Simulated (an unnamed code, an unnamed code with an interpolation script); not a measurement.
**Settings in Wannier-interpolated G0W0: Al2ZnSe4 (I-4)**

Aim: vary the Wannier model and the GW settings for Al2ZnSe4 (I-4) and see what the interpolated bands lose.

Program: the unnamed code. Level of theory: maximally localised Wannier functions, LDA, plane waves, PAW; PAW set soft_1. Results are calculated unless marked as measured.

Most raw output is cut from this account.

### Step 1. Set-up

The structure is tetragonal, space group I-4 (No. 82). The conventional cell has a = 5.503 Å, b = 5.503 Å, c = 10.900 Å, α = 90.00°, β = 90.00°, γ = 90.00°. Nearest to Al lie 4 Se at 2.38 Å. Zn has 4 Se at 2.44 Å nearest. Nearest to Se lie 2 Al at 2.38 Å and 1 Zn at 2.44 Å. Farther neighbours and most contacts between anions are not listed.

The cell and positions come from the Crystallography Open Database and are kept as given unless a step says otherwise.

### Step 2. Wannier model on 8×8×8

Localised functions give a small Hamiltonian that interpolates between mesh points at no cost.

input.yaml

```yaml
crystal:
  lattice:
    - [-2.7515, 2.7515, 5.45]
    - [2.7515, -2.7515, 5.45]
    - [2.7515, 2.7515, -5.45]
  atoms:
    - { symbol: Al, position: [0.75, 0.25, 0.5] }
    - { symbol: Al, position: [0.5, 0.5, 0.0] }
    - { symbol: Zn, position: [0.0, 0.0, 0.0] }
    - { symbol: Se, position: [0.38, 0.39, 0.51] }
    - { symbol: Se, position: [0.61, 0.12, 0.99] }
    - { symbol: Se, position: [0.88, 0.87, 0.49] }
    - { symbol: Se, position: [0.13, 0.62, 0.01] }
kpoints:
  mp_grid: { grid: [4, 4, 4] }
hamiltonian:
  xc: lda
  pseudopotentials: { kind: paw, paw: { folder: soft_1 }, xc_functional: pbe }
scf:
  occupations: { method: fixed }
  n_extra_bands: 87
output:
  wannier:
    kmesh: [8, 8, 8]
    projections:
      - { species: Al, l: s, shell: 3 }
      - { species: Al, l: p, shell: 3 }
      - { species: Se, l: p, shell: 4 }
    minimise: true
    write_hr: true
    seedname: w
    conv_tol: 1.0e-06
    max_iter: 20000
    stability_check: false
    disentanglement:
      window: [-0.31, 15.39]
      frozen_window: [-0.31, 10.16]
      conv_tol: 1.0e-08
```

Started as:

```sh
$ dft run input.yaml --threads 2 --pin off --max-ram 92160MiB --backend cuda --events-out ev --progress --plain --runs-dir out --devices 1 --max-vram 13GiB
```

Wall time 3.2 min (1 × NVIDIA H100 80GB HBM3 (shared by 6 runs) with 2 threads of AMD EPYC 7R13 (Zen 3), shared host); peak memory 2.4 GiB.

This step gave:

```
gauge-invariant spread     : 70.41 Å²
diagonal spread            : 0.2228 Å²
off-diagonal spread        : 8.738 Å²
total spread               : 79.37 Å²
least projectability       : 5.41e-5
localisation steps         : 9945
disentanglement steps      : 1836
r.m.s. interpolation error : 0.002812 eV
r.m.s. error near the gap  : 0.003619 eV
```

Near the gap the model misses directly solved bands by 3.6 meV r.m.s. and by 82 meV at most in the window tested. This tests the starting bands, not the corrections carried with them.

### Step 3. Wannier model on 4×4×4

Edit input.yaml of step 2 so:

```diff
@@ -23,3 +23,3 @@
   wannier:
-    kmesh: [8, 8, 8]
+    kmesh: [4, 4, 4]
     projections:
```

Wall time 12 s (1 × NVIDIA H100 80GB HBM3 (shared by 6 runs) with 2 threads); peak memory 1.1 GiB.

The run ended with an error after its SCF cycle had converged; no result of it is taken.

### Step 4. A faulty Wannier input

Edit input.yaml of step 3 so:

```diff
@@ -35,4 +35,4 @@
     disentanglement:
-      window: [-0.31, 15.39]
-      frozen_window: [-0.31, 10.16]
+      window: [-0.31, 7.56]
+      frozen_window: [-0.31, 7.36]
       conv_tol: 1.0e-08
```

The job ended after 8.3 s (1 × NVIDIA H100 80GB HBM3 (shared by 6 runs) with 2 threads; peak memory 1.1 GiB).

The self-consistent loop converged; the step after it was not made. The program's words: output.wannier: at mesh point 0 (counted from 0) output.wannier.disentanglement.window holds 13 states for 20 functions, beside 0 of inner shells that are left out. Raise the window's top, and output.wannier.disentanglement.top_band where it is typed. No Wannier file is written

The fault put into this input: an outer window with too few states.

### Step 5. G0W0: 4×4×4 mesh, 688 empty bands, screening to 150 eV, PAW set soft_1 files

G0W0 replaces the xc potential by the self-energy, built once from these orbitals. Only a window of levels is corrected, while the sums run over the empty bands that the input names.

This step: G0W0 on LDA, plane waves, PAW; PAW set soft_1.

input.yaml, the sections that differ from step 4:

```yaml
scf:
  occupations: { method: fixed }
gw:
  n_empty_bands: 688
  ecut_chi: 150.0
  qp_bands: [v12, c6]
  screening: { model: contour_deformation }
# crystal, kpoints, hamiltonian: as in step 4
# output: removed
```

Elapsed: 3.6 min, on 1 × NVIDIA H100 80GB HBM3 (shared by 6 runs) with 2 threads; peak memory 2.3 GiB; 5.9 min of CPU time.

The G0W0 gap on the mesh is 3.607 eV.

### Step 6. G0W0: 2×2×2 mesh, 688 empty bands, screening to 150 eV, PAW set soft_1 files

Edit input.yaml of step 5 so:

```diff
@@ -14,3 +14,3 @@
 kpoints:
-  mp_grid: { grid: [4, 4, 4] }
+  mp_grid: { grid: [2, 2, 2] }
 hamiltonian:
```

Wall time 14 s (1 × NVIDIA H100 80GB HBM3 (shared by 6 runs) with 2 threads); peak memory 1.5 GiB; 22 s of CPU time.

The G0W0 gap on the mesh is 3.487 eV.

### Step 7. G0W0: 4×4×4 mesh, 319 empty bands, screening to 90 eV, PAW set soft_1 files

Edit input.yaml of step 6 so:

```diff
@@ -14,3 +14,3 @@
 kpoints:
-  mp_grid: { grid: [2, 2, 2] }
+  mp_grid: { grid: [4, 4, 4] }
 hamiltonian:
@@ -21,4 +21,4 @@
 gw:
-  n_empty_bands: 688
-  ecut_chi: 150.0
+  n_empty_bands: 319
+  ecut_chi: 90
   qp_bands: [v12, c6]
```

Wall time 69 s (1 × NVIDIA H100 80GB HBM3 (shared by 6 runs) with 2 threads); peak memory 1.6 GiB.

The G0W0 gap on the mesh is 3.561 eV.

### Step 8. G0W0: 4×4×4 mesh, 688 empty bands, screening to 150 eV, plasmon pole, PAW set soft_1 files

Edit input.yaml of step 7 so:

```diff
@@ -21,5 +21,5 @@
 gw:
-  n_empty_bands: 319
-  ecut_chi: 90
+  n_empty_bands: 688
+  ecut_chi: 150.0
   qp_bands: [v12, c6]
-  screening: { model: contour_deformation }
+  screening: { model: godby_needs }
```

It took 8.5 min on 1 × NVIDIA H100 80GB HBM3 (shared by 6 runs) with 2 threads; peak memory 6.6 GiB; 15 min of CPU time.

The G0W0 gap on the mesh is 3.611 eV.

### Step 9. Interpolated results

Times are wall times on 1 × NVIDIA H100 80GB HBM3 (shared by 6 runs) with 2 threads of AMD EPYC 7R13 (Zen 3), shared host, good to a factor of about two.

```
GW mesh  empty bands  cutoff (eV)            frequency  gap on mesh (eV)  gap over zone (eV)  direct gap (eV)  valence width (eV)  GW time
  4×4×4          688          150  contour deformation             3.607               3.594            3.607               5.651  3.6 min
  2×2×2          688          150  contour deformation             3.487               3.469            3.497               5.667     14 s
  4×4×4          319           90  contour deformation             3.561               3.550            3.561               5.817     69 s
  4×4×4          688          150         plasmon pole             3.611               3.600            3.611               5.817  8.5 min
```

### Step 10. Summary of results

* 4×4×4 mesh, 688 empty bands, screening to 150 eV, PAW set soft_1 files: 3.59 eV
* 2×2×2 mesh, 688 empty bands, screening to 150 eV, PAW set soft_1 files: 3.47 eV
* 4×4×4 mesh, 319 empty bands, screening to 90 eV, PAW set soft_1 files: 3.55 eV
* 4×4×4 mesh, 688 empty bands, screening to 150 eV, plasmon pole, PAW set soft_1 files: 3.60 eV

In words: The largest change, −0.12 eV in the gap over the zone, comes with 2×2×2 mesh, 688 empty bands, screening to 150 eV, PAW set soft_1 files. The first run is a reference, not a converged one, and where a row moves several settings no single cause can be named. Rows on another GW mesh add that mesh's corrections to the bands of the one model. With 2×2×2 mesh, 688 empty bands, screening to 150 eV, PAW set soft_1 files the gap over the zone moves by −0.12 eV and that on the mesh by −0.12 eV. With 4×4×4 mesh, 319 empty bands, screening to 90 eV, PAW set soft_1 files the gap over the zone moves by −0.04 eV and that on the mesh by −0.05 eV. With 4×4×4 mesh, 688 empty bands, screening to 150 eV, plasmon pole, PAW set soft_1 files the gap over the zone moves by +0.01 eV and that on the mesh by +0.004 eV. Gaps over the zone and on the mesh differ where an edge lies off the mesh, or where a GW run starts from another density: the starting gap over the zone is 2.187 eV, on the GW meshes it is 2.187 eV and 2.177 eV. The many-body steps are scalar-relativistic: spin-orbit coupling is not in them.

[Paths, hosts, dates, memory and timing lines, banners, echoed tables and standing remarks are left out of the program output.]

[Logs are printed without paths, hosts, clocks, repeated set-up lines and the standing remarks that a program may print on its own settings, such as how far it seeks lower states.]

[Runs of the session that timed out or met a known fault of the program may be left out.]

[Hosts, paths, dates, database ids (printed as entryN), source tags and the programs' standing remarks are cut or masked in the printed files.]
